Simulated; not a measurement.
# H_i (bond centre, by O) (+1) in a 80-atom cell of Al2O3 (R-3c)

Wanted: the geometry of H_i (bond centre, by O) at charge +1 in Al2O3 (R-3c), and the states that it brings. We take a cell of 80 host atoms with 1 H put in.

Main program and level: unnamed code; plane-wave PAW DFT, PBEsol; relaxation and single points of a defect supercell at fixed charge in a uniform background.

**1. The starting structure**

The cell holds 81 atoms: 32 Al, 48 O and 1 H. Its edges and angles: a = 10.280 Å, b = 10.280 Å, c = 10.280 Å, α = 55.3°, β = 55.3°, γ = 55.3°. It derives from Al2O3 (space group R-3c). Nearest the centre at fractional (0.526, 0.352, 0.449): H81 at 0.00 Å, Al2 at 0.93 Å, O49 at 0.93 Å, O18 at 2.13 Å, O47 at 2.19 Å, O26 at 2.24 Å, Al53 at 2.24 Å, O20 at 2.24 Å. The cell carries charge +1.

Screening for the image-charge correction: ε∞ = (3.30, 3.30, 3.26), ε0 = (9.72, 9.72, 11.81), computed on the host (DFPT, PBEsol).

The cell's shortest repeat is 9.5 Å.

**2. Geometry, PBEsol**

Each atom starts 0.05 Å or so off its site in a random direction. Forces are taken at one point at (¼, ¼, ¼). The cell holds 1 electron fewer than the neutral one, with a uniform background that keeps it neutral on the whole.

Input file qp1.relax/input.yaml:

```yaml
crystal:
  lattice:
    - [4.77386743, 2.75619364, 8.67653806]
    - [-4.77386743, 2.75619364, 8.67653806]
    - [0.0, -5.51238729, 8.67653806]
  atoms:
    - { symbol: Al, position: [0.32396044, 0.32396044, 0.32396044] }
    - { symbol: Al, position: [0.42603956, 0.42603956, 0.42603956] }
    - { symbol: Al, position: [0.07396044, 0.07396044, 0.07396044] }
    - { symbol: Al, position: [0.17603956, 0.17603956, 0.17603956] }
    - { symbol: O, position: [0.22207012, 0.02792988, 0.375] }
    - { symbol: O, position: [0.47207012, 0.125, 0.27792988] }
    - { symbol: O, position: [0.02792988, 0.375, 0.22207012] }
    - { symbol: O, position: [0.375, 0.22207012, 0.02792988] }
    - { symbol: O, position: [0.125, 0.27792988, 0.47207012] }
    - { symbol: O, position: [0.27792988, 0.47207012, 0.125] }
    - { symbol: Al, position: [0.32396044, 0.32396044, 0.82396044] }
    - { symbol: Al, position: [0.42603956, 0.42603956, 0.92603956] }
    - { symbol: Al, position: [0.07396044, 0.07396044, 0.57396044] }
    - { symbol: Al, position: [0.17603956, 0.17603956, 0.67603956] }
    - { symbol: O, position: [0.22207012, 0.02792988, 0.875] }
    - { symbol: O, position: [0.47207012, 0.125, 0.77792988] }
    - { symbol: O, position: [0.02792988, 0.375, 0.72207012] }
    - { symbol: O, position: [0.375, 0.22207012, 0.52792988] }
    - { symbol: O, position: [0.125, 0.27792988, 0.97207012] }
    - { symbol: O, position: [0.27792988, 0.47207012, 0.625] }
    - { symbol: Al, position: [0.32396044, 0.82396044, 0.32396044] }
    - { symbol: Al, position: [0.42603956, 0.92603956, 0.42603956] }
    - { symbol: Al, position: [0.07396044, 0.57396044, 0.07396044] }
    - { symbol: Al, position: [0.17603956, 0.67603956, 0.17603956] }
    - { symbol: O, position: [0.22207012, 0.52792988, 0.375] }
    - { symbol: O, position: [0.47207012, 0.625, 0.27792988] }
    - { symbol: O, position: [0.02792988, 0.875, 0.22207012] }
    - { symbol: O, position: [0.375, 0.72207012, 0.02792988] }
    - { symbol: O, position: [0.125, 0.77792988, 0.47207012] }
    - { symbol: O, position: [0.27792988, 0.97207012, 0.125] }
    - { symbol: Al, position: [0.32396044, 0.82396044, 0.82396044] }
    - { symbol: Al, position: [0.42603956, 0.92603956, 0.92603956] }
    - { symbol: Al, position: [0.07396044, 0.57396044, 0.57396044] }
    - { symbol: Al, position: [0.17603956, 0.67603956, 0.67603956] }
    - { symbol: O, position: [0.22207012, 0.52792988, 0.875] }
    - { symbol: O, position: [0.47207012, 0.625, 0.77792988] }
    - { symbol: O, position: [0.02792988, 0.875, 0.72207012] }
    - { symbol: O, position: [0.375, 0.72207012, 0.52792988] }
    - { symbol: O, position: [0.125, 0.77792988, 0.97207012] }
    - { symbol: O, position: [0.27792988, 0.97207012, 0.625] }
    - { symbol: Al, position: [0.82396044, 0.32396044, 0.32396044] }
    - { symbol: Al, position: [0.92603956, 0.42603956, 0.42603956] }
    - { symbol: Al, position: [0.57396044, 0.07396044, 0.07396044] }
    - { symbol: Al, position: [0.67603956, 0.17603956, 0.17603956] }
    - { symbol: O, position: [0.72207012, 0.02792988, 0.375] }
    - { symbol: O, position: [0.97207012, 0.125, 0.27792988] }
    - { symbol: O, position: [0.52792988, 0.375, 0.22207012] }
    - { symbol: O, position: [0.875, 0.22207012, 0.02792988] }
    - { symbol: O, position: [0.625, 0.27792988, 0.47207012] }
    - { symbol: O, position: [0.77792988, 0.47207012, 0.125] }
    - { symbol: Al, position: [0.82396044, 0.32396044, 0.82396044] }
    - { symbol: Al, position: [0.92603956, 0.42603956, 0.92603956] }
    - { symbol: Al, position: [0.57396044, 0.07396044, 0.57396044] }
    - { symbol: Al, position: [0.67603956, 0.17603956, 0.67603956] }
    - { symbol: O, position: [0.72207012, 0.02792988, 0.875] }
    - { symbol: O, position: [0.97207012, 0.125, 0.77792988] }
    - { symbol: O, position: [0.52792988, 0.375, 0.72207012] }
    - { symbol: O, position: [0.875, 0.22207012, 0.52792988] }
    - { symbol: O, position: [0.625, 0.27792988, 0.97207012] }
    - { symbol: O, position: [0.77792988, 0.47207012, 0.625] }
    - { symbol: Al, position: [0.82396044, 0.82396044, 0.32396044] }
    - { symbol: Al, position: [0.92603956, 0.92603956, 0.42603956] }
    - { symbol: Al, position: [0.57396044, 0.57396044, 0.07396044] }
    - { symbol: Al, position: [0.67603956, 0.67603956, 0.17603956] }
    - { symbol: O, position: [0.72207012, 0.52792988, 0.375] }
    - { symbol: O, position: [0.97207012, 0.625, 0.27792988] }
    - { symbol: O, position: [0.52792988, 0.875, 0.22207012] }
    - { symbol: O, position: [0.875, 0.72207012, 0.02792988] }
    - { symbol: O, position: [0.625, 0.77792988, 0.47207012] }
    - { symbol: O, position: [0.77792988, 0.97207012, 0.125] }
    - { symbol: Al, position: [0.82396044, 0.82396044, 0.82396044] }
    - { symbol: Al, position: [0.92603956, 0.92603956, 0.92603956] }
    - { symbol: Al, position: [0.57396044, 0.57396044, 0.57396044] }
    - { symbol: Al, position: [0.67603956, 0.67603956, 0.67603956] }
    - { symbol: O, position: [0.72207012, 0.52792988, 0.875] }
    - { symbol: O, position: [0.97207012, 0.625, 0.77792988] }
    - { symbol: O, position: [0.52792988, 0.875, 0.72207012] }
    - { symbol: O, position: [0.875, 0.72207012, 0.52792988] }
    - { symbol: O, position: [0.625, 0.77792988, 0.97207012] }
    - { symbol: O, position: [0.77792988, 0.97207012, 0.625] }
    - { symbol: H, position: [0.525524, 0.35206, 0.448988] }
  host:
    repeats: [2, 2, 2]
    atoms:
      - { symbol: Al, position: [0.64792089, 0.64792089, 0.64792089] }
      - { symbol: Al, position: [0.85207911, 0.85207911, 0.85207911] }
      # ... 8 more atoms of the perfect host
total_charge: 1
basis:
  ecutwfc: 420
  xc_grid: 2
hamiltonian:
  xc: pbesol
kpoints:
  mp_grid: { grid: [1, 1, 1], shift: [0.25, 0.25, 0.25] }
scf:
  occupations: { method: fixed }
  max_iter: 80
output:
  forces: true
  charged_corrections:
    epsilon: [3.3, 3.3, 3.26]
    static_epsilon: [9.72, 9.72, 11.81]
    defect_position: [0.525524, 0.35206, 0.448988]
relax:
  f_tol: 0.02
  max_steps: 80
  random_displacement: { amplitude: 0.05, seed: 3671 }
checkpoint:
  write: "../qp1.relax.run"
  compress: false
  write_wavefunctions: true
  write_every: 100000
```

On the command line:

```bash
$ dft run input.yaml --threads 8 --pin off --max-ram 22609MiB --backend cpu --events-out ev --progress --plain --runs-dir out
```

Numbers of over 12 decimals in the logs are rounded to 6 here.

Output:

```text
[... repeated set-up lines and file paths are left out, and long positions are rounded to six places ...]
Engine: dft, aarch64-unknown-linux-gnu
Pseudopotentials: kind: paw
Pseudopotential: Al, paw, valence charge 3, recommended cutoff 420 eV (normal), Al.paw
Pseudopotential: O, paw, valence charge 6, recommended cutoff 420 eV (normal), O.paw
Pseudopotential: H, paw, valence charge 1, recommended cutoff 420 eV (normal), H.paw
Functional definition: PBEsol
  exchange = pbesol_x
  correlation = pbesol_c
Crystal: 81 atoms, lattice volume = 684.980 Å³
Basis set: ecut = 420 eV, 13367 PW (Γ), exchange–correlation on 144×144×144 points (8 copies of the dense FFT grid, shifted against one another)
Bands: 273, of which v1, the nominal top of the filled ones, is band 192 counted from 1 (191 counted from 0)
Symmetry: 1 space group operations
k-points: 1
Non-local potential: Al, projectors of the file, l = 0: 2, l = 1: 2, l = 2: 1
Non-local potential: O, projectors of the file, l = 0: 2, l = 1: 2, l = 2: 1
Non-local potential: H, projectors of the file, l = 0: 2, l = 1: 1
PAW form: soft (Blöchl's): semilocal exchange-correlation on the pseudo side does not see the compensation charge
PAW frozen core: Al, regenerated for the run's functional, and the local potential with it (the file was generated under x = pbe(κ = 0.804, μ = 0.219515), c = pbe(β = 0.066725))
PAW frozen core: O, regenerated for the run's functional, and the local potential with it (the file was generated under x = pbe(κ = 0.804, μ = 0.219515), c = pbe(β = 0.066725))
PAW one-centre angular grid: Al, 110 points (default); XC on 64 Gauss nodes
PAW one-centre angular grid: O, 110 points (default); XC on 64 Gauss nodes
PAW one-centre angular grid: H, 110 points (default); XC on 64 Gauss nodes
Initial density: superposition of atomic densities (neutral atoms scaled as one to the charged cell's electrons: chi_scale 0, normalization atom), corrected by the library's trained network
Initial wavefunctions: pseudopotential atomic-orbital guess
Functional: x = pbesol(κ = 0.804, μ = 0.123457), c = pbesol(β = 0.046)
SCF iter   1: F=—  HF=-43843.440679 eV  |F-HF|=—  |Δ(HF+E_count)|=         —  Δρ=1.55e-2  dr2=2.06e0  ethr=1.77e-3  ⟨swp⟩=6.0  Hψ=890  notcnv=0  defer=79
preconditioner: auto → Resta (q_TF=auto, 2.477 Å⁻¹)  ε∞=3.5  [insulator: Δε(μ)=5.881 eV  Ē_g=17.432 eV  n_scr=174 (ndim 8)  ℏωp=27.8 eV  f_vac=0.000  ε∞_Penn≈3.5]
SCF iter   2: F=—  HF=-43842.812569 eV  |F-HF|=—  |Δ(HF+E_count)|=   6.28e-1  Δρ=5.26e-3  dr2=2.75e-1  ethr=5.37e-4  ⟨swp⟩=4.0  Hψ=478  notcnv=0  defer=79
SCF iter   3: F=—  HF=-43842.718459 eV  |F-HF|=—  |Δ(HF+E_count)|=   9.41e-2  Δρ=2.17e-3  dr2=4.97e-2  ethr=7.16e-5  ⟨swp⟩=4.0  Hψ=478  notcnv=0  defer=79
SCF iter   4: F=—  HF=-43842.699450 eV  |F-HF|=—  |Δ(HF+E_count)|=   1.90e-2  Δρ=7.33e-4  dr2=2.66e-3  ethr=1.29e-5  ⟨swp⟩=4.0  Hψ=398  notcnv=0  defer=79
SCF iter   5: F=—  HF=-43842.699336 eV  |F-HF|=—  |Δ(HF+E_count)|=   1.15e-4  Δρ=3.62e-4  dr2=6.34e-4  ethr=6.93e-7  ⟨swp⟩=2.0  Hψ=475  notcnv=0  defer=79
SCF iter   6: F=—  HF=-43842.699169 eV  |F-HF|=—  |Δ(HF+E_count)|=   1.67e-4  Δρ=7.15e-5  dr2=2.01e-5  ethr=1.65e-7  ⟨swp⟩=3.0  Hψ=389  notcnv=0  defer=79
SCF iter   7: F=-43842.699168 eV  HF=-43842.699170 eV  |F-HF|=1.62e-6  |Δ(HF+E_count)|=   8.78e-7  Δρ=2.25e-5  dr2=2.52e-6  ethr=2.60e-9  ⟨swp⟩=4.0  Hψ=805  notcnv=0
SCF 1 converged in 7 iterations: F = -43842.699168 eV  dr2 = 2.52e-6
  greatest PAW one-centre occupation: 0.870 electrons in one spin orbital (limit 2), on the O atom at site 48 (counted from 0), in its partial waves of l = 0
relax step   1: F+E_penalty+E_count = -43842.69916824 eV  Δ(F+E_penalty+E_count) = +0.000e0 eV  max|allowed force component| = 3.383e1 eV/Å  Δτ_max = 0.0000 Å  (7 SCF iters, dr2 threshold 1.00e-5 eV, accepted)
[... the SCF cycles and remarks between the steps are left out from here to the last step ...]
relax step   2: F+E_penalty+E_count = -43849.05039667 eV  Δ(F+E_penalty+E_count) = -6.351e0 eV  max|allowed force component| = 1.582e1 eV/Å  Δτ_max = 0.1129 Å  (6 SCF iters, dr2 threshold 1.00e-4 eV, accepted)
relax step   3: F+E_penalty+E_count = -43852.23242947 eV  Δ(F+E_penalty+E_count) = -3.182e0 eV  max|allowed force component| = 6.070e0 eV/Å  Δτ_max = 0.1731 Å  (6 SCF iters, dr2 threshold 1.00e-4 eV, accepted)
relax step   4: F+E_penalty+E_count = -43853.28674119 eV  Δ(F+E_penalty+E_count) = -1.054e0 eV  max|allowed force component| = 3.761e0 eV/Å  Δτ_max = 0.2000 Å  (5 SCF iters, dr2 threshold 1.00e-4 eV, accepted)
relax step   5: F+E_penalty+E_count = -43853.85001742 eV  Δ(F+E_penalty+E_count) = -5.633e-1 eV  max|allowed force component| = 2.291e0 eV/Å  Δτ_max = 0.1930 Å  (5 SCF iters, dr2 threshold 1.00e-4 eV, accepted)
relax step   6: F+E_penalty+E_count = -43854.15089427 eV  Δ(F+E_penalty+E_count) = -3.009e-1 eV  max|allowed force component| = 1.681e0 eV/Å  Δτ_max = 0.2000 Å  (5 SCF iters, dr2 threshold 1.00e-4 eV, accepted)
relax step   7: F+E_penalty+E_count = -43854.44827073 eV  Δ(F+E_penalty+E_count) = -2.974e-1 eV  max|allowed force component| = 1.340e0 eV/Å  Δτ_max = 0.1950 Å  (5 SCF iters, dr2 threshold 1.00e-4 eV, accepted)
relax step   8: F+E_penalty+E_count = -43854.70166992 eV  Δ(F+E_penalty+E_count) = -2.534e-1 eV  max|allowed force component| = 1.279e0 eV/Å  Δτ_max = 0.1952 Å  (5 SCF iters, dr2 threshold 1.00e-4 eV, accepted)
relax step   9: F+E_penalty+E_count = -43854.94234713 eV  Δ(F+E_penalty+E_count) = -2.407e-1 eV  max|allowed force component| = 1.159e0 eV/Å  Δτ_max = 0.2000 Å  (5 SCF iters, dr2 threshold 1.00e-4 eV, accepted)
relax step  10: F+E_penalty+E_count = -43855.14369808 eV  Δ(F+E_penalty+E_count) = -2.014e-1 eV  max|allowed force component| = 4.927e-1 eV/Å  Δτ_max = 0.2000 Å  (5 SCF iters, dr2 threshold 1.00e-4 eV, accepted)
relax step  11: F+E_penalty+E_count = -43855.21767806 eV  Δ(F+E_penalty+E_count) = -7.398e-2 eV  max|allowed force component| = 2.565e-1 eV/Å  Δτ_max = 0.2000 Å  (5 SCF iters, dr2 threshold 4.39e-5 eV, accepted)
relax step  12: F+E_penalty+E_count = -43855.24780702 eV  Δ(F+E_penalty+E_count) = -3.013e-2 eV  max|allowed force component| = 1.599e-1 eV/Å  Δτ_max = 0.2000 Å  (5 SCF iters, dr2 threshold 1.19e-5 eV, accepted)
relax step  13: F+E_penalty+E_count = -43855.26598607 eV  Δ(F+E_penalty+E_count) = -1.818e-2 eV  max|allowed force component| = 4.059e-1 eV/Å  Δτ_max = 0.1952 Å  (6 SCF iters, dr2 threshold 6.93e-6 eV, accepted)
relax step  14: F+E_penalty+E_count = -43855.27242846 eV  Δ(F+E_penalty+E_count) = -6.442e-3 eV  max|allowed force component| = 2.406e-2 eV/Å  Δτ_max = 0.0320 Å  (4 SCF iters, dr2 threshold 6.40e-5 eV, accepted)
relax step  15: F+E_penalty+E_count = -43855.27242958 eV  Δ(F+E_penalty+E_count) = -1.127e-6 eV  max|allowed force component| = 2.431e-2 eV/Å  Δτ_max = 0.0000 Å  (4 SCF iters, accepted)
SCF iter   1: F=—  HF=-43855.272193 eV  |F-HF|=—  |Δ(HF+E_count)|=         —  Δρ=2.67e-4  dr2=3.69e-4  ethr=6.88e-7  ⟨swp⟩=5.0  Hψ=535  notcnv=0  defer=79
SCF iter   2: F=—  HF=-43855.272110 eV  |F-HF|=—  |Δ(HF+E_count)|=   8.33e-5  Δρ=1.40e-4  dr2=9.97e-5  ethr=9.61e-8  ⟨swp⟩=2.0  Hψ=396  notcnv=0  defer=79
SCF iter   3: F=—  HF=-43855.272615 eV  |F-HF|=—  |Δ(HF+E_count)|=   5.04e-4  Δρ=4.91e-5  dr2=1.26e-5  ethr=2.60e-8  ⟨swp⟩=2.0  Hψ=388  notcnv=0  defer=78
SCF iter   4: F=—  HF=-43855.272611 eV  |F-HF|=—  |Δ(HF+E_count)|=   3.17e-6  Δρ=1.19e-5  dr2=7.08e-7  ethr=3.28e-9  ⟨swp⟩=2.0  Hψ=388  notcnv=0  defer=78
SCF iter   5: F=-43855.272611 eV  HF=-43855.272611 eV  |F-HF|=6.32e-8  |Δ(HF+E_count)|=   1.09e-7  Δρ=4.26e-6  dr2=8.39e-8  ethr=2.60e-11  ⟨swp⟩=5.0  Hψ=880  notcnv=0
SCF 16 converged in 5 iterations: F = -43855.272611 eV  dr2 = 8.39e-8
relax step  16: F+E_penalty+E_count = -43855.27261120 eV  Δ(F+E_penalty+E_count) = -1.816e-4 eV  max|allowed force component| = 1.873e-2 eV/Å  Δτ_max = 0.0078 Å  (5 SCF iters, accepted)
NSCF: frozen V_eff on 1 k-points
the band table was solved once a step of the walk had ended and its energy, with any forces and stress, was formed, with the checks that follow a solve (1379 applications of the Hamiltonian). They found nothing against the state; [...]
SCF converged after 5 iterations
Free energy (F): -43855.272611 eV
Harris-Foulkes:  -43855.272611 eV  (|F-HF|=6.32e-8)
Internal energy: -43855.272611 eV  (E = F + TS)
E sigma→0 (E₀):  -43855.272611 eV
Fermi energy:    7.528192 eV
--- Per-component energies (eV) ---
  E_band       = 461.119178
  E_kinetic    = 9428.423622
  E_local      = -15839.965320  (includes V_loc(G=0)·N_el)
  E_nonlocal   = 2611.735064
  E_hartree    = 5833.205461
  E_xc         = -4846.732297
  E_vxc        = -5540.978309  (∫ρ·V_xc dr)
  E_paw        = -21894.357267  (= ΣΔE_a)
  E_vpaw       = -1864.635288  (= ΣTr[D̂ρ^β])
  E_aug_tail   = 0.120022  (compensation charges beyond the density's cutoff)
  E_ewald      = -19150.008164
  E_core_change = 2.306268  (= ΣΔE_core)
  E_smearing   = -0.000000  (= −TS)
  E_closure    = 0.000000  (closes the sum)
  E_deformation_potential = 18.625975  (in the stress; not in F)
  Σ components = -43855.272611   (vs F -43855.272611, Δ=0.00e0)
--- Forces (eV/Å), atoms counted from 1 ---
  atom   1  Al     0.00012108    -0.00149758     0.00248233
  atom   2  Al     0.01222786    -0.00108446     0.00621088
  [... 15 atoms left out ...]
  atom  18  O     -0.00025964    -0.00273725    -0.00287713
  [... 1 atom left out ...]
  atom  20  O     -0.00453436     0.00082338    -0.00117150
  [... 5 atoms left out ...]
  atom  26  O     -0.00261484     0.00236485     0.00091907
  [... 14 atoms left out ...]
  atom  41  Al    -0.00701585    -0.01098953    -0.00263642
  [... 5 atoms left out ...]
  atom  47  O     -0.00005675     0.00222367    -0.00090587
  [... 1 atom left out ...]
  atom  49  O      0.01873471    -0.00550036    -0.01870956
  [... 3 atoms left out ...]
  atom  53  Al    -0.01264106     0.01196369     0.01406257
  atom  54  Al    -0.00719089     0.01071487    -0.00206917
  [... 26 atoms left out ...]
  atom  81  H     -0.01168595    -0.00252660     0.00940029
  max |Σ_I F_I| component: 2.17e-5 eV/Å
--- Charged-cell corrections in eV (Makov–Payne, q = +1.000 e, ε = [9.720, 9.720, 11.810]) ---
  F (periodic)     = -43855.272611  (uncorrected; the corrections below are reported, never added to it)
  E_corr1          = +0.227441  (monopole, q²α_M/2ε̄L, of the cell on which ε is isotropic)
  F Makov-Payne    = -43855.045170  (F + E_corr1; no measured alignment; for a localised charge, not one spread in a band: unchecked)
  no potential alignment in this run, which stands beside a crystal: run the host's input off dft write-host-input, and read the two finished runs by dft place-levels (neither reads a slab, a wire or a sheet, whose cell leaves a vacuum)
--- Band table (eV) ---
  k-point 0: bands = ["-12.2422", "-11.3541", "-10.8999", "-10.5426", [... 265 left out ...] "20.6175", "20.6372", "20.6878", "20.7155"]
--- Relaxed structure (16 steps of the walk, 16 accepted, 0 SCFs on fresh bases) ---
  F+E_penalty+E_count = -43855.27261120 eV   max|allowed force component| = 1.873e-2 eV/Å
  atoms:
    - { symbol: Al, position: [0.320955, 0.321830, 0.321448] }
    - { symbol: Al, position: [0.411398, 0.433993, 0.416882] }
    [... 15 atoms left out ...]
    - { symbol: O, position: [0.374502, 0.222652, 0.526211] }
    [... 1 atom left out ...]
    - { symbol: O, position: [0.278867, 0.471109, 0.621306] }
    [... 5 atoms left out ...]
    - { symbol: O, position: [0.469333, 0.625615, 0.276401] }
    [... 14 atoms left out ...]
    - { symbol: Al, position: [0.833808, 0.327006, 0.315250] }
    [... 5 atoms left out ...]
    - { symbol: O, position: [0.524651, 0.376403, 0.220457] }
    [... 1 atom left out ...]
    - { symbol: O, position: [0.617431, 0.299268, 0.465096] }
    [... 3 atoms left out ...]
    - { symbol: Al, position: [0.568049, 0.068414, 0.579599] }
    - { symbol: Al, position: [0.685276, 0.160737, 0.688028] }
    [... 26 atoms left out ...]
    - { symbol: H, position: [0.567924, 0.373630, 0.530050] }
```

The job ended after 72 s (8 threads of Arm Neoverse V2, shared host; peak memory 1.4 GiB).

The steps of the relaxation:

| step | energy less that of the first step (eV) | largest force component (eV/Å) |
| --- | --- | --- |
| 1 | 0.0000 | 33.8341 |
| 2 | -6.3512 | 15.8205 |
| 3 | -9.5333 | 6.0698 |
| 4 | -10.5876 | 3.7608 |
| 5 | -11.1508 | 2.2907 |
| 6 | -11.4517 | 1.6813 |
| 7 | -11.7491 | 1.3404 |
| 8 | -12.0025 | 1.2789 |
| 9 | -12.2432 | 1.1586 |
| 10 | -12.4445 | 0.4927 |
| 11 | -12.5185 | 0.2565 |
| 12 | -12.5486 | 0.1599 |
| 13 | -12.5668 | 0.4059 |
| 14 | -12.5733 | 0.0241 |
| 15 | -12.5733 | 0.0243 |
| 16 | -12.5734 | 0.0187 |

The atoms that moved most (Å, from the sites as typed, ahead of the random displacement, the mean shift of all atoms taken out):

| atom | dx | dy | dz | length |
| --- | --- | --- | --- | --- |
| H81 | 0.101 | -0.268 | 1.257 | 1.290 |
| Al2 | -0.106 | 0.034 | -0.138 | 0.178 |
| O49 | -0.136 | 0.078 | 0.058 | 0.168 |
| Al54 | 0.119 | -0.081 | 0.050 | 0.152 |
| O57 | 0.037 | 0.077 | -0.083 | 0.119 |
| Al41 | 0.034 | 0.086 | 0.035 | 0.099 |
| Al53 | 0.000 | -0.061 | -0.051 | 0.079 |
| Al1 | -0.003 | 0.002 | -0.067 | 0.067 |

The largest force component ends at 0.0187 eV/Å, within the tolerance of 0.02 eV/Å. The energy fell by 12.57 eV, counted from the randomly displaced start.

Neighbours of H81 at the end:

| atom | distance (Å) |
| --- | --- |
| O49 | 1.020 |
| O57 | 1.665 |
| Al54 | 2.016 |
| Al2 | 2.121 |
| O65 | 2.167 |
| O20 | 2.286 |
| Al41 | 2.329 |
| Al73 | 2.418 |

[end of part 1 of 2]

[Logs are printed without paths, hosts, clocks, repeated set-up lines and the standing remarks that a program may print on its own settings, such as how far it seeks lower states.]

[Hosts, paths, dates, database ids (printed as entryN), source tags and the programs' standing remarks are cut or masked in the printed files.]

[A defect's name tells the site on which it was built; relaxed atoms can leave that site.]

[For some hosts the program warned that the k-mesh of the response run may be too coarse for force constants and the static dielectric constant; such warnings are not shown here.]
